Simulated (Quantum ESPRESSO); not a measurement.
Entries from a set of simulations; values are calculated unless marked as measured.

## Monolayer MgAl2S4: surface electronic structure

The cell holds 7 atoms: 4 S, 2 Al and 1 Mg. Cell: a = 3.641 Å, b = 3.641 Å, c = 24.038 Å, α = 90.0°, β = 90.0°, γ = 120.0°. It derives from MgAl2S4. How the cell was made: sheets cut from a layered crystal; 1 sheet.; then relaxed. Regions: L1, 1 atom (1 S); L2, 1 atom (1 Al); L3, 1 atom (1 S); mid, 1 atom (1 Mg); rest, 3 atoms (2 S and 1 Al). Vacuum lies along c.

```
CELL_PARAMETERS angstrom
3.64105 0.00000 0.00000
-1.82052 3.15324 0.00000
0.00000 0.00000 24.03837
ATOMIC_POSITIONS crystal
S 0.66667 0.33333 0.68747
Al 0.33333 0.66667 0.64649
S 0.33333 0.66667 0.55690
Mg 0.66667 0.33333 0.50000
S 0.00000 0.00000 0.44310
Al 0.00000 0.00000 0.35351
S 0.66667 0.33333 0.31253
```

| Quantity | Value |
| --- | --- |
| method | DFT, PBEsol, plane waves, ultrasoft GBRV pseudopotentials, scalar-relativistic |
| program | Quantum ESPRESSO 7.5 |
| settings of one run | cutoff 544.2 eV, 12×12×1 k-mesh, fd occupations, smearing width 0.02 eV, gbrv-pbesol-1.5, 29 bands, photon energies (21.2, 150, 1486.7, 5414.7) eV, gaussian fwhm 0.2 eV, lorentzian fwhm at zero 0.05 eV, lorentzian slope 0.05 eV per eV, sample temperature 77 K, light unpolarised, analyser angle 54.7 deg from the beam (unpolarised) or the polarisation (linear), emission gaussian fwhm 0.8 eV, emission angle 75 deg from the normal, DOS method Gaussian |
| notes | The affinity uses the Kohn–Sham gap, which is too small, so the true affinity is lower and the true ionisation potential usually higher. |
| ionisation potential | 5.29 eV |
| electron affinity (Kohn–Sham) | 3.32 eV |

The valence top of monolayer MgAl2S4 lies 5.29 eV below the vacuum and the lowest empty level 3.32 eV. The gap on the path is indirect, from Γ to M.

Wall times in the study that this comes from, which may hold more runs than are used here (MgAl2S4, 7 atoms, cutoff 544.2 eV), on shared hosts:

| program | run | level | k-mesh | hardware | runs | wall time |
| --- | --- | --- | --- | --- | --- | --- |
| Quantum ESPRESSO's pw.x | SCF | PBEsol | 8×8×8 | 8 MPI ranks of Arm Neoverse N1 | 1 | 6.3 min |
| Quantum ESPRESSO's pw.x | cell relaxation | PBEsol+D3(BJ) | 6×6×1 | 8 MPI ranks of Arm Neoverse N1 | 1 | 3.6 min |
| Quantum ESPRESSO's pw.x | SCF | PBEsol | 12×12×1 | 8 MPI ranks of Arm Neoverse N1 | 2 | 70 s each |
| Quantum ESPRESSO's pp.x and average.x | post-processing | PBEsol | 12×12×1 | 1 thread of Arm Neoverse N1 | 1 | 3.5 s |
| Quantum ESPRESSO's projwfc.x | projections | PBEsol | 12×12×1 | 8 MPI ranks of Arm Neoverse N1 | 1 | 1.6 s |
| Quantum ESPRESSO's pw.x | bands at fixed density | PBEsol | – | 8 MPI ranks of Arm Neoverse N1 | 2 | 73 s to 2.1 min each |

Each time is that of one step. Some steps read the files of earlier runs, which need not all be listed here.

[Logs are printed without paths, hosts, clocks, repeated set-up lines and the standing remarks that a program may print on its own settings, such as how far it seeks lower states.]

[Hosts, paths, dates, database ids (printed as entryN), source tags and the programs' standing remarks are cut or masked in the printed files.]

[Maps of the electrostatic potential energy from the unnamed code leave out the sawtooth potential of an applied field or a dipole correction, so their vacuum need not be flat; work functions include it.]
